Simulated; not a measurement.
# V_N in AlN (P6_3mc), charge −1

How does the lattice of AlN (P6_3mc) respond to V_N at charge −1, and which states lie at the filling edge? The model is a cell of 96 host atoms with 1 N taken out.

Program: an electronic-structure code. Level of theory: plane-wave PAW DFT, r2SCAN; relaxation and single points of a defect supercell at fixed charge in a uniform background. Results are calculated unless marked as measured.

## Step 1: The structure

The cell holds 95 atoms: 48 Al and 47 N. Its edges and angles: a = 10.761 Å, b = 10.761 Å, c = 9.956 Å, α = 90.0°, β = 90.0°, γ = 120.0°. It derives from AlN (space group P6_3mc). Nearest the centre at fractional (0.667, 0.500, 0.440): Al52 at 1.89 Å, Al77 at 1.89 Å, Al78 at 1.89 Å, Al74 at 1.90 Å, N70 at 3.07 Å, N94 at 3.07 Å, N95 at 3.07 Å, N58 at 3.07 Å. The cell carries charge −1.

Known beforehand: the electronic dielectric constant, (4.49, 4.49, 4.72), and the static one, (8.15, 8.15, 9.65), computed on the host (DFPT, PBEsol, on the r2SCAN cell), and a cell off the functional's own equilibrium shifts the ionic part.

The cell's shortest repeat is 10.0 Å.

Spin is on, and the cell's moment is fixed at 2 μB.

## Step 2: Relaxing the atoms, r2SCAN

Random displacements of about 0.05 Å break the site symmetry at the start, so that the relaxation can reach a distorted minimum if there is one. Forces are taken at one point at (¼, ¼, ¼). The cell holds 1 electron more than the neutral one, with a uniform background that keeps it neutral on the whole. The moment is locked at 2 μB to get this spin state; other moments, where tried, are runs of their own.

Contents of qm1_M2.relax/input.yaml:

```yaml
crystal:
  lattice:
    - [4.65978274, 2.69032688, 0.0]
    - [-4.65978279, 2.69032679, 0.0]
    - [0.0, 0.0, 4.97823886]
  atoms:
    - { symbol: Al, position: [0.0, 0.33333333, 0.49920333] }
    - { symbol: Al, position: [0.33333333, 0.0, 0.49920333] }
    - { symbol: Al, position: [0.66666667, 0.66666667, 0.49920333] }
    - { symbol: Al, position: [0.0, 0.66666667, 0.99920333] }
    - { symbol: Al, position: [0.33333333, 0.33333333, 0.99920333] }
    - { symbol: Al, position: [0.66666667, 0.0, 0.99920333] }
    - { symbol: "N", position: [0.0, 0.33333333, 0.88079667] }
    - { symbol: "N", position: [0.33333333, 0.0, 0.88079667] }
    - { symbol: "N", position: [0.66666667, 0.66666667, 0.88079667] }
    - { symbol: "N", position: [0.0, 0.66666667, 0.38079667] }
    - { symbol: "N", position: [0.33333333, 0.33333333, 0.38079667] }
    - { symbol: "N", position: [0.66666667, 0.0, 0.38079667] }
  supercell: [2, 2, 2]
  defects: [{ vacancy: 79 }]
total_charge: -1
basis:
  ecutwfc: 500
  xc_grid: 2
hamiltonian:
  xc: r2scan
  pseudopotentials: { kind: paw, paw: { folder: soft_1 } }
kpoints:
  mp_grid: { grid: [1, 1, 1], shift: [0.25, 0.25, 0.25] }
magnetization:
  spin_polarized: true
  initial_magnetization: 2
  spin_locking: { lock_magnetization: hard }
scf:
  occupations: { method: fixed }
  max_iter: 60
output:
  forces: true
  charged_corrections: { epsilon: [4.49, 4.49, 4.72], static_epsilon: [8.15, 8.15, 9.65] }
relax:
  f_tol: 0.02
  max_steps: 80
  random_displacement: { amplitude: 0.05, seed: 1191 }
checkpoint:
  write: "../qm1_M2.relax.run"
  compress: false
  write_wavefunctions: true
  write_every: 100000
```

Started as:

```sh
dft run input.yaml --threads 8 --pin off --max-ram 15073MiB --backend cpu --events-out ev --progress --plain --runs-dir out
```

Numbers of over 12 decimals in the logs are rounded to 6 here.

The log of the run:

```text
[... repeated set-up lines and file paths are left out, and long positions are rounded to six places ...]
Warning: This run holds its total moment fixed (magnetization.spin_locking.lock_magnetization: hard) and mixes its density by anderson or broyden (scf.mixing.algorithm, typed or taken by auto). [...]
Engine: dft, aarch64-unknown-linux-gnu
Pseudopotentials: kind: paw
Pseudopotential: Al, paw, valence charge 3, recommended cutoff 500 eV (meta_gga), soft_1/Al.paw
Pseudopotential: N, paw, valence charge 5, recommended cutoff 500 eV (meta_gga), soft_1/N.paw
Functional definition: r2SCAN
  parameter k0 = 0.174
  parameter k1 = 0.065
  parameter a1 = 4.9479
  exchange = r2scan_x(k0 = k0, k1 = k1, a1 = a1)
  correlation = r2scan_c
Crystal: 95 atoms, lattice volume = 998.542 Å³
Basis set: ecut = 500 eV, 25363 PW (Γ), exchange–correlation on 160×160×150 points (8 copies of the dense FFT grid, shifted against one another)
Bands: 286, of which v1, the nominal top of the filled ones, is band 190 counted from 1 (189 counted from 0)
Symmetry: 1 space group operations
k-points: 1
Non-local potential: Al, projectors of the file, l = 0: 2, l = 1: 2, l = 2: 1
Non-local potential: N, projectors of the file, l = 0: 2, l = 1: 2, l = 2: 1
PAW form: soft (Blöchl's): semilocal exchange-correlation on the pseudo side does not see the compensation charge
PAW frozen core: Al, regenerated for the run's functional (the file was generated under x = pbe(κ = 0.804, μ = 0.219515), c = pbe(β = 0.066725))
PAW frozen core: N, regenerated for the run's functional (the file was generated under x = pbe(κ = 0.804, μ = 0.219515), c = pbe(β = 0.066725))
PAW one-centre angular grid: Al, 302 points (default); XC on 160 Gauss nodes
PAW one-centre angular grid: N, 302 points (default); XC on 160 Gauss nodes
Initial density: superposition of atomic densities (chi_scale 0.1, normalization cell, long waves kept (reshape's long-wave potential 0.20 eV rms))
Starting moments: Σ|m| = 2 μB on 95 of 95 sites
Initial wavefunctions: pseudopotential atomic-orbital guess
Functional: x = r2scan, c = r2scan; τ floored in thin density (d = 2e-4 eV/Å³)
SCF iter   1: F=—  HF=-44207.351941 eV  |F-HF|=—  |Δ(HF+E_count)|=         —  Δρ=6.57e-2 (↑6.50e-2 ↓6.57e-2)  dr2=2.11e2  dr2_τ=6.28e0  dr2_m=1.26e-1  M=2.000 μB ∫|m|=2.007 μB  β_m=1.20  ethr=3.10e-3  ⟨swp⟩=5.0  Hψ=1810  notcnv=0  defer=182
preconditioner: auto → Resta (q_TF=auto, 2.323 Å⁻¹)  ε∞=3.3  [insulator: Δε(μ)=0.188 eV  Ē_g=15.133 eV  n_scr=198 (ndim 8)  ℏωp=22.9 eV  f_vac=0.000  ε∞_Penn≈3.3]
spin=Collinear: Resta preconditioning applied to the charge; magnetization (m = ρ↑ − ρ↓) channel mixes plain (no charge-response kernel on spin).
SCF iter   2: F=—  HF=-44166.788650 eV  |F-HF|=—  |Δ(HF+E_count)|=    4.06e1  Δρ=3.40e-2 (↑3.40e-2 ↓3.39e-2)  dr2=5.75e1  dr2_τ=4.75e-1  dr2_m=4.43e-3  M=2.000 μB ∫|m|=2.159 μB  β_m=1.20  ethr=3.10e-3  ⟨swp⟩=3.0  Hψ=982  notcnv=0  defer=187  κ⁻¹=1.0e0(r=1)
SCF iter   3: F=—  HF=-44161.514721 eV  |F-HF|=—  |Δ(HF+E_count)|=    5.27e0  Δρ=1.74e-2 (↑1.73e-2 ↓1.74e-2)  dr2=7.83e0  dr2_τ=7.74e-2  dr2_m=1.23e-3  M=2.000 μB ∫|m|=2.260 μB  β_m=1.20  ethr=3.10e-3  ⟨swp⟩=2.5  Hψ=877  notcnv=0  defer=186  κ⁻¹=6.2e-2(r=2)
SCF iter   4: F=—  HF=-44162.312616 eV  |F-HF|=—  |Δ(HF+E_count)|=   7.98e-1  Δρ=1.15e-2 (↑1.14e-2 ↓1.15e-2)  dr2=2.68e0  dr2_τ=3.81e-2  dr2_m=5.59e-4  M=2.000 μB ∫|m|=2.218 μB  β_m=1.20  ethr=2.06e-3  ⟨swp⟩=2.0  Hψ=497  notcnv=0  defer=187  κ⁻¹=6.7e-3(r=3)
SCF iter   5: F=—  HF=-44162.533420 eV  |F-HF|=—  |Δ(HF+E_count)|=   2.21e-1  Δρ=1.27e-3 (↑1.27e-3 ↓1.21e-3)  dr2=5.08e-2  dr2_τ=8.26e-4  dr2_m=5.36e-4  M=2.000 μB ∫|m|=2.179 μB  β_m=1.20  ethr=7.06e-4  ⟨swp⟩=3.0  Hψ=643  notcnv=0  defer=187  κ⁻¹=7.5e-5(r=4)
SCF iter   6: F=—  HF=-44162.536439 eV  |F-HF|=—  |Δ(HF+E_count)|=   3.02e-3  Δρ=7.22e-4 (↑7.22e-4 ↓7.19e-4)  dr2=1.37e-2  dr2_τ=1.92e-4  dr2_m=1.78e-4  M=2.000 μB ∫|m|=2.175 μB  β_m=1.20  ethr=1.34e-5  ⟨swp⟩=4.0  Hψ=810  notcnv=0  defer=188  κ⁻¹=6.2e-5(r=5)
SCF iter   7: F=—  HF=-44162.539332 eV  |F-HF|=—  |Δ(HF+E_count)|=   2.89e-3  Δρ=2.84e-4 (↑2.84e-4 ↓2.72e-4)  dr2=1.89e-3  dr2_τ=2.25e-5  dr2_m=4.18e-5  M=2.000 μB ∫|m|=2.175 μB  β_m=1.20  ethr=3.59e-6  ⟨swp⟩=3.0  Hψ=687  notcnv=0  defer=188  κ⁻¹=7.0e-6(r=6)
SCF iter   8: F=—  HF=-44162.539798 eV  |F-HF|=—  |Δ(HF+E_count)|=   4.66e-4  Δρ=1.80e-4 (↑1.80e-4 ↓1.76e-4)  dr2=8.77e-4  dr2_τ=9.43e-6  dr2_m=4.28e-6  M=2.000 μB ∫|m|=2.171 μB  β_m=1.20  ethr=4.97e-7  ⟨swp⟩=2.5  Hψ=894  notcnv=0  defer=188  κ⁻¹=2.5e-6(r=7)
SCF iter   9: F=—  HF=-44162.539990 eV  |F-HF|=—  |Δ(HF+E_count)|=   1.92e-4  Δρ=5.29e-5 (↑4.92e-5 ↓5.29e-5)  dr2=1.06e-4  dr2_τ=9.65e-7  dr2_m=2.83e-6  M=2.000 μB ∫|m|=2.170 μB  β_m=1.20  ethr=2.31e-7  ⟨swp⟩=2.5  Hψ=673  notcnv=0  defer=188  κ⁻¹=4.8e-7(r=8)
SCF iter  10: F=—  HF=-44162.540009 eV  |F-HF|=—  |Δ(HF+E_count)|=   1.95e-5  Δρ=2.59e-5 (↑2.30e-5 ↓2.59e-5)  dr2=1.85e-5  dr2_τ=2.10e-7  dr2_m=3.77e-7  M=2.000 μB ∫|m|=2.170 μB  β_m=1.20  ethr=2.80e-8  ⟨swp⟩=2.5  Hψ=670  notcnv=0  defer=188  κ⁻¹=3.5e-7(r=8)
SCF iter  11: F=—  HF=-44162.540014 eV  |F-HF|=—  |Δ(HF+E_count)|=   4.83e-6  Δρ=1.30e-5 (↑1.18e-5 ↓1.30e-5)  dr2=3.64e-6  dr2_τ=7.34e-8  dr2_m=1.78e-7  M=2.000 μB ∫|m|=2.170 μB  β_m=1.20  ethr=2.63e-9  ⟨swp⟩=4.0  Hψ=1292  notcnv=0  κ⁻¹=7.9e-7(r=8)
SCF iter  12: F=—  HF=-44162.540017 eV  |F-HF|=—  |Δ(HF+E_count)|=   2.54e-6  Δρ=7.92e-6 (↑7.92e-6 ↓6.53e-6)  dr2=1.61e-6  dr2_τ=2.13e-8  dr2_m=5.84e-8  M=2.000 μB ∫|m|=2.170 μB  β_m=1.20  ethr=9.59e-10  ⟨swp⟩=4.0  Hψ=1243  notcnv=0  κ⁻¹=1.4e-7(r=8)
SCF iter  13: F=-44162.540017 eV  HF=-44162.540017 eV  |F-HF|=2.01e-7  |Δ(HF+E_count)|=   6.08e-7  Δρ=5.57e-6 (↑5.57e-6 ↓4.70e-6)  dr2=8.46e-7  dr2_τ=1.12e-8  dr2_m=1.69e-8  M=2.000 μB ∫|m|=2.170 μB  ethr=4.23e-10  ⟨swp⟩=3.5  Hψ=1239  notcnv=0
SCF 1 converged in 13 iterations: F = -44162.540017 eV  dr2 = 8.46e-7
  greatest PAW one-centre occupation: 0.808 electrons in one spin orbital (limit 2), on the N atom at site 78 (counted from 0), in its partial waves of l = 0
relax step   1: F+E_penalty+E_count = -44162.54001723 eV  Δ(F+E_penalty+E_count) = +0.000e0 eV  max|allowed force component| = 2.027e0 eV/Å  Δτ_max = 0.0000 Å  (13 SCF iters, dr2 threshold 1.00e-5 eV, accepted)
[... the SCF cycles and remarks between the steps are left out from here to the last step ...]
relax step   2: F+E_penalty+E_count = -44164.60160591 eV  Δ(F+E_penalty+E_count) = -2.062e0 eV  max|allowed force component| = 1.025e0 eV/Å  Δτ_max = 0.1383 Å  (8 SCF iters, dr2 threshold 1.00e-4 eV, accepted)
relax step   3: F+E_penalty+E_count = -44165.31591604 eV  Δ(F+E_penalty+E_count) = -7.143e-1 eV  max|allowed force component| = 3.168e-1 eV/Å  Δτ_max = 0.0926 Å  (7 SCF iters, dr2 threshold 6.56e-5 eV, accepted)
relax step   4: F+E_penalty+E_count = -44165.20149706 eV  Δ(F+E_penalty+E_count) = +1.144e-1 eV  max|allowed force component| = 8.018e-1 eV/Å  Δτ_max = 0.1059 Å  (8 SCF iters, dr2 threshold 9.59e-6 eV, rejected (line search))
relax step   5: F+E_penalty+E_count = -44165.34860796 eV  Δ(F+E_penalty+E_count) = -3.269e-2 eV  max|allowed force component| = 5.313e-2 eV/Å  Δτ_max = 0.0276 Å  (10 SCF iters, accepted)
relax step   6: F+E_penalty+E_count = -44165.35085546 eV  Δ(F+E_penalty+E_count) = -2.248e-3 eV  max|allowed force component| = 3.502e-2 eV/Å  Δτ_max = 0.0076 Å  (9 SCF iters, accepted)
relax step   7: F+E_penalty+E_count = -44165.33280033 eV  Δ(F+E_penalty+E_count) = +1.806e-2 eV  max|allowed force component| = 2.254e-1 eV/Å  Δτ_max = 0.0601 Å  (12 SCF iters, rejected (line search))
relax step   8: F+E_penalty+E_count = -44165.35263082 eV  Δ(F+E_penalty+E_count) = -1.775e-3 eV  max|allowed force component| = 3.431e-2 eV/Å  Δτ_max = 0.0285 Å  (11 SCF iters, accepted)
relax step   9: F+E_penalty+E_count = -44165.35315879 eV  Δ(F+E_penalty+E_count) = -5.280e-4 eV  max|allowed force component| = 1.596e-2 eV/Å  Δτ_max = 0.0086 Å  (8 SCF iters, dr2 threshold 5.12e-7 eV, accepted)
iter 1 solved again at ethr=7.76e-12 eV; its pass at ethr=3.10e-3 eV (dr2=2.95e-8 eV) is discarded
SCF iter   1: F=—  HF=-44165.353159 eV  |F-HF|=—  |Δ(HF+E_count)|=         —  Δρ=1.03e-6 (↑1.00e-6 ↓1.03e-6)  dr2=2.95e-8  dr2_τ=2.72e-10  dr2_m=1.36e-9  M=2.000 μB ∫|m|=2.182 μB  β_m=1.20  ethr=7.76e-12  ⟨swp⟩=1.0  Hψ=1298  notcnv=0  defer=183
SCF iter   2: F=-44165.353159 eV  HF=-44165.353159 eV  |F-HF|=1.14e-8  |Δ(HF+E_count)|=   2.22e-8  Δρ=7.11e-7 (↑7.11e-7 ↓6.89e-7)  dr2=1.49e-8  dr2_τ=1.09e-10  dr2_m=2.59e-10  M=2.000 μB ∫|m|=2.182 μB  ethr=7.76e-12  ⟨swp⟩=1.0  Hψ=1255  notcnv=0
SCF 10 converged in 2 iterations: F = -44165.353159 eV  dr2 = 1.49e-8
relax step  10: F+E_penalty+E_count = -44165.35315881 eV  Δ(F+E_penalty+E_count) = -1.312e-8 eV  max|allowed force component| = 1.596e-2 eV/Å  Δτ_max = 0.0000 Å  (2 SCF iters, accepted)
NSCF: frozen V_eff on 1 k-points
the band table was solved once a step of the walk had ended and its energy, with any forces and stress, was formed, with the checks that follow a solve (3034 applications of the Hamiltonian). They found nothing against the state; [...]
iter 1 solved again at ethr=3.91e-12 eV; its pass at ethr=3.10e-3 eV (dr2=1.48e-8 eV) is discarded
SCF iter   1: F=—  HF=-44165.353159 eV  |F-HF|=—  |Δ(HF+E_count)|=         —  Δρ=7.11e-7 (↑7.11e-7 ↓6.89e-7)  dr2=1.49e-8  dr2_τ=1.10e-10  dr2_m=2.61e-10  M=2.000 μB ∫|m|=2.182 μB  β_m=1.20  ethr=3.91e-12  ⟨swp⟩=1.0  Hψ=1588  notcnv=0
SCF iter   2: F=-44165.353159 eV  HF=-44165.353159 eV  |F-HF|=6.96e-9  |Δ(HF+E_count)|=   8.19e-9  Δρ=5.44e-7 (↑5.44e-7 ↓5.13e-7)  dr2=8.90e-9  dr2_τ=5.71e-11  dr2_m=6.93e-11  M=2.000 μB ∫|m|=2.182 μB  ethr=3.91e-12  ⟨swp⟩=3.0  Hψ=964  notcnv=0
SCF 11 converged in 2 iterations: F = -44165.353159 eV  dr2 = 8.90e-9
NSCF: frozen V_eff on 1 k-points
the band table was solved once a step of the walk had ended and its energy, with any forces and stress, was formed, with the checks that follow a solve (1965 applications of the Hamiltonian). They found nothing against the state; [...]
SCF converged after 2 iterations
Stability not checked: this state was not tested for a lower state beside it, because the mixer in use, unlike msr1, does not test its closes by its own steps (another_mixer; see scf.mixing.algorithm and scf.lower_state_search)
Magnetization: 2.0000 μB (191.0000 up, 189.0000 down)
Absolute magnetization: 2.1915 μB (∫|ρ↑−ρ↓|, with the PAW one-centre terms)
Spin contamination: 0.0204 ħ² per cell (⟨S²⟩ above its minimum at these occupations)
Per-site moments (μB) at R_I (Å): [(1.0182954365622327e-5, 0.779258), (4.992512642877364e-5, 0.778228), (-0.000444191, 0.778950), [... 92 left out ...]
Free energy (F): -44165.353159 eV
Harris-Foulkes:  -44165.353159 eV  (|F-HF|=6.96e-9)
Internal energy: -44165.353159 eV  (E = F + TS)
E sigma→0 (E₀):  -44165.353159 eV
Fermi energy:    10.252121 (↑ 10.252121, ↓ 7.365154) eV
--- Per-component energies (eV) ---
  E_band       = 538.936321
  E_kinetic    = 7454.519170
  E_local      = -10118.223074  (includes V_loc(G=0)·N_el)
  E_nonlocal   = 2059.648615
  E_hartree    = 3795.731103
  E_xc         = -4570.668223
  E_vxc        = -5585.990275  (∫ρ·V_xc dr)
  E_paw        = -28909.296509  (= ΣΔE_a)
  E_vpaw       = -1160.082507  (= ΣTr[D̂ρ^β])
  E_aug_tail   = 0.000610  (compensation charges beyond the density's cutoff)
  E_vtau       = 297.601505  (kinetic-family band-sum trace: ∫τ·v_τ [+ j·A + Jᵃ·Aᵃ] dr)
  E_ewald      = -13872.790115
  E_core_change = -4.274734  (= ΣΔE_core)
  E_smearing   = -0.000000  (= −TS)
  E_closure    = 0.000000  (closes the sum)
  E_deformation_potential = -17.131718  (in the stress; not in F)
  Σ components = -44165.353159   (vs F -44165.353159, Δ=0.00e0)
--- Forces (eV/Å), atoms counted from 1 ---
  atom   1  Al     0.00157024    -0.00027135     0.00083539
  atom   2  Al     0.00259778    -0.00043067     0.00135026
  [... 49 atoms left out ...]
  atom  52  Al     0.00368681     0.00721634    -0.00657348
  [... 5 atoms left out ...]
  atom  58  N     -0.00398823     0.00231049     0.00241865
  [... 11 atoms left out ...]
  atom  70  N      0.00001457    -0.00042001     0.00048861
  [... 3 atoms left out ...]
  atom  74  Al     0.00512205    -0.00125139     0.00828813
  [... 2 atoms left out ...]
  atom  77  Al     0.00571162     0.00309728    -0.00067105
  atom  78  Al    -0.01596272    -0.00667430    -0.00671909
  [... 3 atoms left out ...]
  atom  82  N      0.00161000    -0.00275957     0.00599061
  atom  83  N     -0.00279650     0.00244716    -0.00160649
  [... 10 atoms left out ...]
  atom  94  N     -0.00180033    -0.00104307    -0.00008349
  atom  95  N     -0.00143694    -0.00285938     0.00158843
  max |Σ_I F_I| component: 9.38e-3 eV/Å
--- Charged-cell corrections in eV (Makov–Payne, q = -1.000 e, ε = [8.150, 8.150, 9.650]) ---
  F (periodic)     = -44165.353159  (uncorrected; the corrections below are reported, never added to it)
  E_corr1          = +0.238391  (monopole, q²α_M/2ε̄L, of the cell on which ε is isotropic)
  F Makov-Payne    = -44165.114768  (F + E_corr1; no measured alignment; for a localised charge, not one spread in a band: unchecked)
  no potential alignment in this run, which stands beside a crystal: run the host's input off dft write-host-input, and read the two finished runs by dft place-levels (neither reads a slab, a wire or a sheet, whose cell leaves a vacuum)
--- Band table (eV) ---
  k-point 0 ↑: bands = ["-8.8871", "-8.6648", "-8.5891", "-8.4316", [... 278 left out ...] "17.9321", "17.9779", "18.0242", "18.2032"]
  k-point 0 ↓: bands = ["-8.8761", "-8.6576", "-8.5686", "-8.4189", [... 278 left out ...] "17.9851", "18.0266", "18.1143", "18.2554"]
--- Relaxed structure (10 steps of the walk, 8 accepted, 0 SCFs on fresh bases) ---
  F+E_penalty+E_count = -44165.35315881 eV   max|allowed force component| = 1.596e-2 eV/Å
  atoms:
    - { symbol: Al, position: [-0.001450, 0.165522, 0.250490] }
    - { symbol: Al, position: [0.165525, -0.000944, 0.250402] }
    [... 49 atoms left out ...]
    - { symbol: Al, position: [0.501423, 0.345090, 0.497290] }
    [... 5 atoms left out ...]
    - { symbol: N, position: [0.496941, 0.330490, 0.185155] }
    [... 11 atoms left out ...]
    - { symbol: N, position: [0.496986, 0.330392, 0.691870] }
    [... 3 atoms left out ...]
    - { symbol: Al, position: [0.666732, 0.494830, 0.252618] }
    [... 2 atoms left out ...]
    - { symbol: Al, position: [0.667032, 0.651008, 0.504142] }
    - { symbol: Al, position: [0.829883, 0.510770, 0.496306] }
    [... 3 atoms left out ...]
    - { symbol: N, position: [0.666079, 0.663466, 0.190283] }
    - { symbol: N, position: [0.835622, 0.499568, 0.184529] }
    [... 10 atoms left out ...]
    - { symbol: N, position: [0.665979, 0.670284, 0.696960] }
    - { symbol: N, position: [0.834456, 0.499395, 0.691164] }
```

Elapsed: 3.8 min, on 8 threads of Arm Neoverse V2, shared host; peak memory 4.3 GiB; 30 min of CPU time.

Relaxation path:

| step | energy less that of the first step (eV) | largest force component (eV/Å) |
| --- | --- | --- |
| 1 | 0.0000 | 2.0275 |
| 2 | -2.0616 | 1.0246 |
| 3 | -2.7759 | 0.3168 |
| 4 | -2.6615 | 0.8018 |
| 5 | -2.8086 | 0.0531 |
| 6 | -2.8108 | 0.0350 |
| 7 | -2.7928 | 0.2254 |
| 8 | -2.8126 | 0.0343 |
| 9 | -2.8131 | 0.0160 |
| 10 | -2.8131 | 0.0160 |

Relaxation steps 4, 7 were tried and not accepted.

The atoms that moved most (Å, from the sites as typed, ahead of the random displacement, the mean shift of all atoms taken out):

| atom | dx | dy | dz | length |
| --- | --- | --- | --- | --- |
| Al77 | 0.152 | -0.077 | 0.045 | 0.176 |
| Al78 | -0.130 | 0.045 | -0.033 | 0.141 |
| Al52 | -0.094 | 0.076 | -0.023 | 0.123 |
| N94 | -0.038 | 0.021 | 0.065 | 0.078 |
| N31 | 0.035 | 0.062 | -0.015 | 0.073 |
| N9 | -0.033 | -0.058 | -0.014 | 0.068 |
| N83 | 0.028 | 0.015 | -0.059 | 0.067 |
| Al74 | 0.051 | -0.022 | 0.030 | 0.063 |

The largest force component ends at 0.0160 eV/Å, within the tolerance of 0.02 eV/Å. The energy fell by 2.81 eV, counted from the randomly displaced start.

The atoms nearest to the centre after the run:

| atom | distance (Å) |
| --- | --- |
| Al77 | 1.743 |
| Al78 | 1.790 |
| Al52 | 1.816 |
| Al74 | 1.870 |
| Al85 | 3.018 |
| N82 | 3.051 |
| N57 | 3.054 |
| N55 | 3.068 |
| N95 | 3.083 |
| N79 | 3.083 |
| N80 | 3.091 |
| N70 | 3.099 |

(Part 1 of 2 ends here.)

[Logs are printed without paths, hosts, clocks, repeated set-up lines and the standing remarks that a program may print on its own settings, such as how far it seeks lower states.]

[Hosts, paths, dates, database ids (printed as entryN), source tags and the programs' standing remarks are cut or masked in the printed files.]

[A defect's name tells the site on which it was built; relaxed atoms can leave that site.]

[For some hosts the program warned that the k-mesh of the response run may be too coarse for force constants and the static dielectric constant; such warnings are not shown here.]
